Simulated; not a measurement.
# C_N in AlN (F-43m), charge 0

Aim: the structure, spin and electronic states of C_N in AlN (F-43m) with charge 0. The model is a cell of 54 host atoms with 1 N taken out and 1 C put in.

Program: an electronic-structure code. Level of theory: plane-wave PAW DFT, r2SCAN; relaxation and single points of a defect supercell. Results are calculated unless marked as measured.

## Step 1: Set-up

The cell holds 54 atoms: 27 Al, 26 N and 1 C. Cell: a = 9.269 Å, b = 9.269 Å, c = 9.269 Å, α = 60.0°, β = 60.0°, γ = 60.0°. It derives from AlN (space group F-43m). Nearest the centre at fractional (0.417, 0.417, 0.417): C28 at 0.00 Å, Al29 at 1.89 Å, Al45 at 1.89 Å, Al33 at 1.89 Å, Al27 at 1.89 Å, N30 at 3.09 Å, N24 at 3.09 Å, N12 at 3.09 Å.

Coordinates:

```xyz
54
Lattice="0.0000 6.5542 6.5542 6.5542 0.0000 6.5542 6.5542 6.5542 0.0000" Properties=species:S:1:pos:R:3 pbc="T T T"
Al    0.0000    0.0000    0.0000
N     1.0924    1.0924    1.0924
Al    2.1847    2.1847    0.0000
N     3.2771    3.2771    1.0924
Al    4.3695    4.3695    0.0000
N     5.4618    5.4618    1.0924
Al    2.1847    0.0000    2.1847
N     3.2771    1.0924    3.2771
Al    4.3695    2.1847    2.1847
N     5.4618    3.2771    3.2771
Al    6.5542    4.3695    2.1847
N     7.6466    5.4618    3.2771
Al    4.3695    0.0000    4.3695
N     5.4618    1.0924    5.4618
Al    6.5542    2.1847    4.3695
N     7.6466    3.2771    5.4618
Al    8.7389    4.3695    4.3695
N     9.8313    5.4618    5.4618
Al    0.0000    2.1847    2.1847
N     1.0924    3.2771    3.2771
Al    2.1847    4.3695    2.1847
N     3.2771    5.4618    3.2771
Al    4.3695    6.5542    2.1847
N     5.4618    7.6466    3.2771
Al    2.1847    2.1847    4.3695
N     3.2771    3.2771    5.4618
Al    4.3695    4.3695    4.3695
C     5.4618    5.4618    5.4618
Al    6.5542    6.5542    4.3695
N     7.6466    7.6466    5.4618
Al    4.3695    2.1847    6.5542
N     5.4618    3.2771    7.6466
Al    6.5542    4.3695    6.5542
N     7.6466    5.4618    7.6466
Al    8.7389    6.5542    6.5542
N     9.8313    7.6466    7.6466
Al    0.0000    4.3695    4.3695
N     1.0924    5.4618    5.4618
Al    2.1847    6.5542    4.3695
N     3.2771    7.6466    5.4618
Al    4.3695    8.7389    4.3695
N     5.4618    9.8313    5.4618
Al    2.1847    4.3695    6.5542
N     3.2771    5.4618    7.6466
Al    4.3695    6.5542    6.5542
N     5.4618    7.6466    7.6466
Al    6.5542    8.7389    6.5542
N     7.6466    9.8313    7.6466
Al    4.3695    4.3695    8.7389
N     5.4618    5.4618    9.8313
Al    6.5542    6.5542    8.7389
N     7.6466    7.6466    9.8313
Al    8.7389    8.7389    8.7389
N     9.8313    9.8313    9.8313
```

Known beforehand: the electronic dielectric constant, 4.64, and the static one, 8.51, computed on the host (DFPT, PBEsol, on the r2SCAN cell), and a cell off the functional's own equilibrium shifts the ionic part.

The cell's shortest repeat is 9.3 Å.

The total moment is held at 1 μB.

## Step 2: Relaxation, r2SCAN

Random displacements of about 0.05 Å break the site symmetry at the start, so that the relaxation can reach a distorted minimum if there is one. Forces are taken at one point at (¼, ¼, ¼). The electron count is odd, so at least one spin is unpaired; this run locks the moment at 1 μB.

The input, q0_M1.relax/input.yaml:

```yaml
crystal:
  lattice:
    - [0.0, 2.18472995, 2.18472995]
    - [2.18472995, 0.0, 2.18472995]
    - [2.18472995, 2.18472995, 0.0]
  atoms:
    - { symbol: Al, position: [0.0, 0.0, 0.0] }
    - { symbol: "N", position: [0.25, 0.25, 0.25] }
  supercell: [3, 3, 3]
  defects: [{ substitution: { at: 27, symbol: C } }]
basis:
  ecutwfc: 500
  xc_grid: 2
hamiltonian:
  xc: r2scan
  pseudopotentials: { kind: paw, paw: { folder: soft_1 } }
kpoints:
  mp_grid: { grid: [1, 1, 1], shift: [0.25, 0.25, 0.25] }
magnetization:
  spin_polarized: true
  initial_magnetization: 1
  spin_locking: { lock_magnetization: hard }
scf:
  occupations: { method: fixed }
  max_iter: 80
output:
  forces: true
  charged_corrections: { epsilon: 4.64, static_epsilon: 8.51 }
relax:
  f_tol: 0.02
  max_steps: 80
  random_displacement: { amplitude: 0.05, seed: 8933 }
checkpoint:
  write: "../q0_M1.relax.run"
  compress: false
  write_wavefunctions: true
  write_every: 100000
```

Command:

```
$ dft run input.yaml --threads 4 --pin off --max-ram 7536MiB --backend cpu --events-out ev --progress --plain --runs-dir out
```

Numbers of over 12 decimals in the logs are rounded to 6 here.

Log:

```text
[... repeated set-up lines and file paths are left out, and long positions are rounded to six places ...]
Warning: This run holds its total moment fixed (magnetization.spin_locking.lock_magnetization: hard) and mixes its density by anderson or broyden (scf.mixing.algorithm, typed or taken by auto). [...]
Engine: dft, aarch64-unknown-linux-gnu
Pseudopotentials: kind: paw
Pseudopotential: Al, paw, valence charge 3, recommended cutoff 500 eV (meta_gga), soft_1/Al.paw
Pseudopotential: N, paw, valence charge 5, recommended cutoff 500 eV (meta_gga), soft_1/N.paw
Pseudopotential: C, paw, valence charge 4, recommended cutoff 500 eV (meta_gga), soft_1/C.paw
Functional definition: r2SCAN
  parameter k0 = 0.174
  parameter k1 = 0.065
  parameter a1 = 4.9479
  exchange = r2scan_x(k0 = k0, k1 = k1, a1 = a1)
  correlation = r2scan_c
Crystal: 54 atoms, lattice volume = 563.102 Å³
Basis set: ecut = 500 eV, 14331 PW (Γ), exchange–correlation on 144×144×144 points (8 copies of the dense FFT grid, shifted against one another)
Bands: 162, of which v1, the nominal top of the filled ones, is band 108 counted from 1 (107 counted from 0)
Symmetry: 1 space group operations
k-points: 1
Non-local potential: Al, projectors of the file, l = 0: 2, l = 1: 2, l = 2: 1
Non-local potential: N, projectors of the file, l = 0: 2, l = 1: 2, l = 2: 1
Non-local potential: C, projectors of the file, l = 0: 2, l = 1: 2, l = 2: 1
PAW form: soft (Blöchl's): semilocal exchange-correlation on the pseudo side does not see the compensation charge
PAW frozen core: Al, regenerated for the run's functional (the file was generated under x = pbe(κ = 0.804, μ = 0.219515), c = pbe(β = 0.066725))
PAW frozen core: N, regenerated for the run's functional (the file was generated under x = pbe(κ = 0.804, μ = 0.219515), c = pbe(β = 0.066725))
PAW frozen core: C, regenerated for the run's functional (the file was generated under x = pbe(κ = 0.804, μ = 0.219515), c = pbe(β = 0.066725))
PAW one-centre angular grid: Al, 302 points (default); XC on 160 Gauss nodes
PAW one-centre angular grid: N, 302 points (default); XC on 160 Gauss nodes
PAW one-centre angular grid: C, 302 points (default); XC on 219 of its mesh's 2255 points in the sphere
Initial density: superposition of atomic densities (chi_scale 0.1, normalization cell, long waves kept (reshape's long-wave potential 0.21 eV rms))
Starting moments: Σ|m| = 1 μB on 54 of 54 sites
Initial wavefunctions: pseudopotential atomic-orbital guess
Functional: x = r2scan, c = r2scan; τ floored in thin density (d = 2e-4 eV/Å³)
SCF iter   1: F=—  HF=-24955.863050 eV  |F-HF|=—  |Δ(HF+E_count)|=         —  Δρ=6.87e-2 (↑6.87e-2 ↓6.75e-2)  dr2=1.36e2  dr2_τ=3.72e0  dr2_m=8.51e-2  M=1.000 μB ∫|m|=1.005 μB  β_m=1.20  ethr=3.10e-3  ⟨swp⟩=5.0  Hψ=1068  notcnv=0  defer=102
preconditioner: auto → Resta (q_TF=auto, 2.324 Å⁻¹)  ε∞=3.3  [insulator: Δε(μ)=0.069 eV  Ē_g=15.118 eV  n_scr=112 (ndim 8)  ℏωp=22.9 eV  f_vac=0.000  ε∞_Penn≈3.3]
spin=Collinear: Resta preconditioning applied to the charge; magnetization (m = ρ↑ − ρ↓) channel mixes plain (no charge-response kernel on spin).
SCF iter   2: F=—  HF=-24929.181686 eV  |F-HF|=—  |Δ(HF+E_count)|=    2.67e1  Δρ=3.59e-2 (↑3.59e-2 ↓3.57e-2)  dr2=3.79e1  dr2_τ=2.90e-1  dr2_m=5.28e-2  M=1.000 μB ∫|m|=1.180 μB  β_m=1.20  ethr=3.10e-3  ⟨swp⟩=3.0  Hψ=572  notcnv=0  defer=101  κ⁻¹=1.0e0(r=1)
SCF iter   3: F=—  HF=-24924.858293 eV  |F-HF|=—  |Δ(HF+E_count)|=    4.32e0  Δρ=1.88e-2 (↑1.78e-2 ↓1.88e-2)  dr2=4.91e0  dr2_τ=5.37e-2  dr2_m=6.66e-2  M=1.000 μB ∫|m|=1.220 μB  β_m=1.20  ethr=3.10e-3  ⟨swp⟩=3.0  Hψ=453  notcnv=0  defer=102  κ⁻¹=7.7e-2(r=2)
SCF iter   4: F=—  HF=-24925.402653 eV  |F-HF|=—  |Δ(HF+E_count)|=   5.44e-1  Δρ=1.29e-2 (↑1.29e-2 ↓1.29e-2)  dr2=2.17e0  dr2_τ=2.62e-2  dr2_m=1.91e-3  M=1.000 μB ∫|m|=1.182 μB  β_m=1.20  ethr=2.28e-3  ⟨swp⟩=2.0  Hψ=506  notcnv=0  defer=103  κ⁻¹=8.8e-3(r=3)
SCF iter   5: F=—  HF=-24925.562265 eV  |F-HF|=—  |Δ(HF+E_count)|=   1.60e-1  Δρ=4.07e-3 (↑3.94e-3 ↓4.07e-3)  dr2=2.05e-1  dr2_τ=4.72e-3  dr2_m=6.04e-3  M=1.000 μB ∫|m|=1.195 μB  β_m=1.20  ethr=1.01e-3  ⟨swp⟩=2.5  Hψ=394  notcnv=0  defer=104  κ⁻¹=2.3e-3(r=4)
SCF iter   6: F=—  HF=-24925.605534 eV  |F-HF|=—  |Δ(HF+E_count)|=   4.33e-2  Δρ=1.87e-3 (↑1.54e-3 ↓1.87e-3)  dr2=5.32e-2  dr2_τ=6.03e-4  dr2_m=9.16e-4  M=1.000 μB ∫|m|=1.173 μB  β_m=1.20  ethr=9.52e-5  ⟨swp⟩=2.0  Hψ=507  notcnv=0  defer=105  κ⁻¹=5.0e-4(r=5)
SCF iter   7: F=—  HF=-24925.608379 eV  |F-HF|=—  |Δ(HF+E_count)|=   2.85e-3  Δρ=6.36e-4 (↑6.36e-4 ↓6.18e-4)  dr2=5.21e-3  dr2_τ=1.00e-4  dr2_m=1.76e-4  M=1.000 μB ∫|m|=1.166 μB  β_m=1.20  ethr=2.47e-5  ⟨swp⟩=3.0  Hψ=393  notcnv=0  defer=105  κ⁻¹=1.2e-4(r=6)
SCF iter   8: F=—  HF=-24925.609940 eV  |F-HF|=—  |Δ(HF+E_count)|=   1.56e-3  Δρ=4.37e-4 (↑3.97e-4 ↓4.37e-4)  dr2=2.29e-3  dr2_τ=3.17e-5  dr2_m=3.45e-5  M=1.000 μB ∫|m|=1.165 μB  β_m=1.20  ethr=2.42e-6  ⟨swp⟩=2.0  Hψ=391  notcnv=0  defer=105  κ⁻¹=1.0e-5(r=7)
SCF iter   9: F=—  HF=-24925.610410 eV  |F-HF|=—  |Δ(HF+E_count)|=   4.70e-4  Δρ=2.91e-4 (↑2.23e-4 ↓2.91e-4)  dr2=9.09e-4  dr2_τ=8.03e-6  dr2_m=2.01e-5  M=1.000 μB ∫|m|=1.165 μB  β_m=1.20  ethr=1.06e-6  ⟨swp⟩=2.0  Hψ=391  notcnv=0  defer=105  κ⁻¹=3.1e-6(r=8)
SCF iter  10: F=—  HF=-24925.610693 eV  |F-HF|=—  |Δ(HF+E_count)|=   2.83e-4  Δρ=2.48e-4 (↑1.29e-4 ↓2.48e-4)  dr2=6.18e-4  dr2_τ=1.46e-6  dr2_m=2.22e-5  M=1.000 μB ∫|m|=1.165 μB  β_m=1.20  ethr=4.23e-7  ⟨swp⟩=2.0  Hψ=391  notcnv=0  defer=105  κ⁻¹=1.9e-6(r=8)
SCF iter  11: F=—  HF=-24925.610760 eV  |F-HF|=—  |Δ(HF+E_count)|=   6.68e-5  Δρ=2.65e-4 (↑1.29e-4 ↓2.65e-4)  dr2=6.84e-4  dr2_τ=1.29e-6  dr2_m=2.66e-5  M=1.000 μB ∫|m|=1.165 μB  β_m=1.20  ethr=2.87e-7  ⟨swp⟩=2.0  Hψ=388  notcnv=0  defer=105  κ⁻¹=1.6e-6(r=8)
SCF iter  12: F=—  HF=-24925.610532 eV  |F-HF|=—  |Δ(HF+E_count)|=   2.28e-4  Δρ=1.69e-4 (↑9.60e-5 ↓1.69e-4)  dr2=3.07e-4  dr2_τ=1.36e-6  dr2_m=1.17e-5  M=1.000 μB ∫|m|=1.165 μB  β_m=1.20  ethr=2.87e-7  ⟨swp⟩=3.0  Hψ=512  notcnv=0  defer=105  κ⁻¹=9.9e-7(r=8)
SCF iter  13: F=—  HF=-24925.610413 eV  |F-HF|=—  |Δ(HF+E_count)|=   1.19e-4  Δρ=8.93e-5 (↑6.28e-5 ↓8.93e-5)  dr2=8.32e-5  dr2_τ=9.61e-7  dr2_m=4.74e-6  M=1.000 μB ∫|m|=1.165 μB  β_m=1.20  ethr=1.43e-7  ⟨swp⟩=3.0  Hψ=654  notcnv=0  defer=105  κ⁻¹=9.3e-2(r=7)
SCF iter  14: F=—  HF=-24925.610458 eV  |F-HF|=—  |Δ(HF+E_count)|=   4.55e-5  Δρ=1.10e-4 (↑6.37e-5 ↓1.10e-4)  dr2=1.15e-4  dr2_τ=6.34e-7  dr2_m=6.65e-6  M=1.000 μB ∫|m|=1.164 μB  β_m=1.20  ethr=3.87e-8  ⟨swp⟩=3.0  Hψ=603  notcnv=0  defer=105  κ⁻¹=7.5e-2(r=7)
[...]
relax step   2: F+E_penalty+E_count = -24926.79502542 eV  Δ(F+E_penalty+E_count) = -1.169e0 eV  max|allowed force component| = 1.170e0 eV/Å  Δτ_max = 0.0750 Å  (8 SCF iters, dr2 threshold 1.00e-4 eV, accepted)
relax step   3: F+E_penalty+E_count = -24926.91237050 eV  Δ(F+E_penalty+E_count) = -1.173e-1 eV  max|allowed force component| = 1.864e0 eV/Å  Δτ_max = 0.2000 Å  (8 SCF iters, dr2 threshold 8.56e-5 eV, accepted)
relax step   4: F+E_penalty+E_count = -24927.22099024 eV  Δ(F+E_penalty+E_count) = -3.086e-1 eV  max|allowed force component| = 2.576e-1 eV/Å  Δτ_max = 0.1915 Å  (9 SCF iters, dr2 threshold 1.00e-4 eV, accepted)
relax step   5: F+E_penalty+E_count = -24927.23152080 eV  Δ(F+E_penalty+E_count) = -1.053e-2 eV  max|allowed force component| = 3.608e-2 eV/Å  Δτ_max = 0.0162 Å  (7 SCF iters, dr2 threshold 4.15e-6 eV, accepted)
relax step   6: F+E_penalty+E_count = -24927.23194162 eV  Δ(F+E_penalty+E_count) = -4.208e-4 eV  max|allowed force component| = 1.740e-2 eV/Å  Δτ_max = 0.0026 Å  (8 SCF iters, accepted)
relax step   7: F+E_penalty+E_count = -24927.23200668 eV  Δ(F+E_penalty+E_count) = -6.506e-5 eV  max|allowed force component| = 1.019e-2 eV/Å  Δτ_max = 0.0014 Å  (8 SCF iters, accepted)
relax step   8: F+E_penalty+E_count = -24927.23206405 eV  Δ(F+E_penalty+E_count) = -5.737e-5 eV  max|allowed force component| = 1.141e-2 eV/Å  Δτ_max = 0.0020 Å  (8 SCF iters, accepted)
relax step   9: F+E_penalty+E_count = -24927.23219203 eV  Δ(F+E_penalty+E_count) = -1.280e-4 eV  max|allowed force component| = 1.427e-2 eV/Å  Δτ_max = 0.0055 Å  (9 SCF iters, accepted)
relax step  10: F+E_penalty+E_count = -24927.23235348 eV  Δ(F+E_penalty+E_count) = -1.615e-4 eV  max|allowed force component| = 2.443e-2 eV/Å  Δτ_max = 0.0099 Å  (10 SCF iters, accepted)
relax step  11: F+E_penalty+E_count = -24927.23244836 eV  Δ(F+E_penalty+E_count) = -9.488e-5 eV  max|allowed force component| = 1.030e-2 eV/Å  Δτ_max = 0.0056 Å  (8 SCF iters, dr2 threshold 5.97e-7 eV, accepted)
iter 1 solved again at ethr=6.23e-11 eV; its pass at ethr=3.10e-3 eV (dr2=1.34e-7 eV) is discarded
SCF iter   1: F=—  HF=-24927.232448 eV  |F-HF|=—  |Δ(HF+E_count)|=         —  Δρ=2.91e-6 (↑2.86e-6 ↓2.91e-6)  dr2=1.34e-7  dr2_τ=1.20e-9  dr2_m=1.15e-9  M=1.000 μB ∫|m|=1.164 μB  β_m=1.20  ethr=6.23e-11  ⟨swp⟩=1.0  Hψ=764  notcnv=0  defer=94
SCF iter   2: F=-24927.232448 eV  HF=-24927.232448 eV  |F-HF|=2.17e-8  |Δ(HF+E_count)|=   2.00e-8  Δρ=2.19e-6 (↑2.11e-6 ↓2.19e-6)  dr2=7.29e-8  dr2_τ=4.58e-10  dr2_m=8.73e-11  M=1.000 μB ∫|m|=1.164 μB  ethr=4.65e-11  ⟨swp⟩=1.5  Hψ=725  notcnv=0
SCF 12 converged in 2 iterations: F = -24927.232448 eV  dr2 = 7.29e-8
relax step  12: F+E_penalty+E_count = -24927.23244838 eV  Δ(F+E_penalty+E_count) = -1.707e-8 eV  max|allowed force component| = 1.027e-2 eV/Å  Δτ_max = 0.0000 Å  (2 SCF iters, accepted)
NSCF: frozen V_eff on 1 k-points
the band table was solved once a step of the walk had ended and its energy, with any forces and stress, was formed, with the checks that follow a solve (1865 applications of the Hamiltonian). They found nothing against the state; [...]
iter 1 solved again at ethr=3.39e-11 eV; its pass at ethr=3.10e-3 eV (dr2=7.29e-8 eV) is discarded
SCF iter   1: F=—  HF=-24927.232448 eV  |F-HF|=—  |Δ(HF+E_count)|=         —  Δρ=2.19e-6 (↑2.11e-6 ↓2.19e-6)  dr2=7.29e-8  dr2_τ=4.57e-10  dr2_m=8.73e-11  M=1.000 μB ∫|m|=1.164 μB  β_m=1.20  ethr=3.39e-11  ⟨swp⟩=1.0  Hψ=906  notcnv=0
SCF iter   2: F=-24927.232448 eV  HF=-24927.232448 eV  |F-HF|=1.50e-8  |Δ(HF+E_count)|=   1.22e-8  Δρ=1.70e-6 (↑1.62e-6 ↓1.70e-6)  dr2=4.31e-8  dr2_τ=2.45e-10  dr2_m=3.46e-11  M=1.000 μB ∫|m|=1.164 μB  ethr=3.39e-11  ⟨swp⟩=2.5  Hψ=548  notcnv=0
SCF 13 converged in 2 iterations: F = -24927.232448 eV  dr2 = 4.31e-8
NSCF: frozen V_eff on 1 k-points
the band table was solved once a step of the walk had ended and its energy, with any forces and stress, was formed, with the checks that follow a solve (1282 applications of the Hamiltonian). They found nothing against the state; [...]
SCF converged after 2 iterations
Stability not checked: this state was not tested for a lower state beside it, because the mixer in use, unlike msr1, does not test its closes by its own steps (another_mixer; see scf.mixing.algorithm and scf.lower_state_search)
Magnetization: 1.0000 μB (108.0000 up, 107.0000 down)
Absolute magnetization: 1.1667 μB (∫|ρ↑−ρ↓|, with the PAW one-centre terms)
Spin contamination: 0.0063 ħ² per cell (⟨S²⟩ above its minimum at these occupations)
Per-site moments (μB) at R_I (Å): [(2.1277588793368356e-6, 0.779451), (-0.000956446, 0.775874), (0.000402144, 0.771018), [... 51 left out ...]
Free energy (F): -24927.232448 eV
Harris-Foulkes:  -24927.232448 eV  (|F-HF|=1.50e-8)
Internal energy: -24927.232448 eV  (E = F + TS)
E sigma→0 (E₀):  -24927.232448 eV
Fermi energy:    7.410289 (↑ 7.236565, ↓ 7.410289) eV
--- Per-component energies (eV) ---
  E_band       = 324.137933
  E_kinetic    = 4226.572492
  E_local      = -5584.265886  (includes V_loc(G=0)·N_el)
  E_nonlocal   = 1166.317682
  E_hartree    = 2081.148676
  E_xc         = -2587.528920
  E_vxc        = -3162.134929  (∫ρ·V_xc dr)
  E_paw        = -16307.492350  (= ΣΔE_a)
  E_vpaw       = -652.403622  (= ΣTr[D̂ρ^β])
  E_aug_tail   = -0.000209  (compensation charges beyond the density's cutoff)
  E_vtau       = 167.755073  (kinetic-family band-sum trace: ∫τ·v_τ [+ j·A + Jᵃ·Aᵃ] dr)
  E_ewald      = -7919.567557
  E_core_change = -2.416377  (= ΣΔE_core)
  E_smearing   = -0.000000  (= −TS)
  E_closure    = 0.000000  (closes the sum)
  Σ components = -24927.232448   (vs F -24927.232448, Δ=0.00e0)
--- Forces (eV/Å), atoms counted from 1 ---
  atom   1  Al     0.00108269    -0.00011981     0.00069654
  atom   2  N      0.00298681     0.00188933    -0.00443617
  [... 9 atoms left out ...]
  atom  12  N      0.00576707    -0.00129054    -0.00672235
  [... 3 atoms left out ...]
  atom  16  N     -0.00391179     0.00274850    -0.00227300
  [... 10 atoms left out ...]
  atom  27  Al    -0.00228517    -0.00629726     0.01022436
  atom  28  C     -0.00846836     0.00191248     0.00108248
  atom  29  Al     0.00443806     0.00371475     0.00966341
  atom  30  N      0.00604665     0.00289564    -0.00263489
  [... 2 atoms left out ...]
  atom  33  Al    -0.00670967    -0.00604085     0.00500210
  atom  34  N     -0.00501770     0.00032032    -0.00126423
  [... 10 atoms left out ...]
  atom  45  Al     0.00502203    -0.00645264    -0.00181473
  atom  46  N     -0.00187961    -0.00573826    -0.00069413
  [... 8 atoms left out ...]
  max |Σ_I F_I| component: 1.83e-3 eV/Å
--- Band table (eV) ---
  k-point 0 ↑: bands = ["-8.9115", "-8.1815", "-7.8042", "-7.7920", [... 154 left out ...] "17.9249", "18.0523", "18.6777", "18.7525"]
  k-point 0 ↓: bands = ["-8.8939", "-8.1627", "-7.7759", "-7.7651", [... 154 left out ...] "18.0318", "18.1086", "18.6871", "18.7710"]
--- Relaxed structure (12 steps of the walk, 12 accepted, 0 SCFs on fresh bases) ---
  F+E_penalty+E_count = -24927.23244838 eV   max|allowed force component| = 1.027e-2 eV/Å
  atoms:
    - { symbol: Al, position: [8.887116705547672e-5, 0.000128, -0.000286] }
    - { symbol: N, position: [0.084639, 0.083296, 0.082775] }
    [... 9 atoms left out ...]
    - { symbol: N, position: [0.080950, 0.418833, 0.750907] }
    [... 3 atoms left out ...]
    - { symbol: N, position: [0.080740, 0.751614, 0.418388] }
    [... 10 atoms left out ...]
    - { symbol: Al, position: [0.331547, 0.329834, 0.329531] }
    - { symbol: C, position: [0.422816, 0.411686, 0.410750] }
    - { symbol: Al, position: [0.328324, 0.338901, 0.671830] }
    - { symbol: N, position: [0.417136, 0.418813, 0.751028] }
    [... 2 atoms left out ...]
    - { symbol: Al, position: [0.328113, 0.672339, 0.338688] }
    - { symbol: N, position: [0.417053, 0.751688, 0.418367] }
    [... 10 atoms left out ...]
    - { symbol: Al, position: [0.676463, 0.329699, 0.329556] }
    - { symbol: N, position: [0.753872, 0.416385, 0.416002] }
    [... 8 atoms left out ...]
```

Elapsed: 5.7 min, on 4 threads of Arm Neoverse V1, shared host; peak memory 1.8 GiB.

The steps of the relaxation:

```csv
step,energy less that of the first step (eV),largest force component (eV/Å)
1,0.0000,2.1331
2,-1.1685,1.1705
3,-1.2859,1.8642
4,-1.5945,0.2576
5,-1.6050,0.0361
6,-1.6054,0.0174
7,-1.6055,0.0102
8,-1.6056,0.0114
9,-1.6057,0.0143
10,-1.6059,0.0244
11,-1.6060,0.0103
12,-1.6060,0.0103
```

The atoms that moved most (Å, from the sites as typed, ahead of the random displacement, the mean shift of all atoms taken out):

```csv
atom,dx,dy,dz,length
Al27,-0.049,-0.038,-0.039,0.074
C28,-0.073,0.000,0.003,0.073
Al45,-0.050,0.038,0.036,0.072
Al33,0.071,-0.001,-0.001,0.071
Al29,0.069,-0.001,-0.001,0.069
N40,-0.023,0.025,0.002,0.034
N44,-0.023,0.002,0.024,0.034
N22,-0.023,0.001,-0.020,0.030
```

The largest force component ends at 0.0103 eV/Å, within the tolerance of 0.02 eV/Å. The energy fell by 1.61 eV, counted from the randomly displaced start.

Neighbours of C28 at the end:

```
atom  distance (Å)
Al45         1.920
Al27         1.926
Al33         1.976
Al29         1.979
 N32         3.069
 N26         3.069
 N44         3.070
 N22         3.071
 N24         3.073
 N40         3.073
 N46         3.115
 N10         3.115
```

(Continued in part 2 of 2.)

[Logs are printed without paths, hosts, clocks, repeated set-up lines and the standing remarks that a program may print on its own settings, such as how far it seeks lower states.]

[Hosts, paths, dates, database ids (printed as entryN), source tags and the programs' standing remarks are cut or masked in the printed files.]

[A defect's name tells the site on which it was built; relaxed atoms can leave that site.]

[For some hosts the program warned that the k-mesh of the response run may be too coarse for force constants and the static dielectric constant; such warnings are not shown here.]
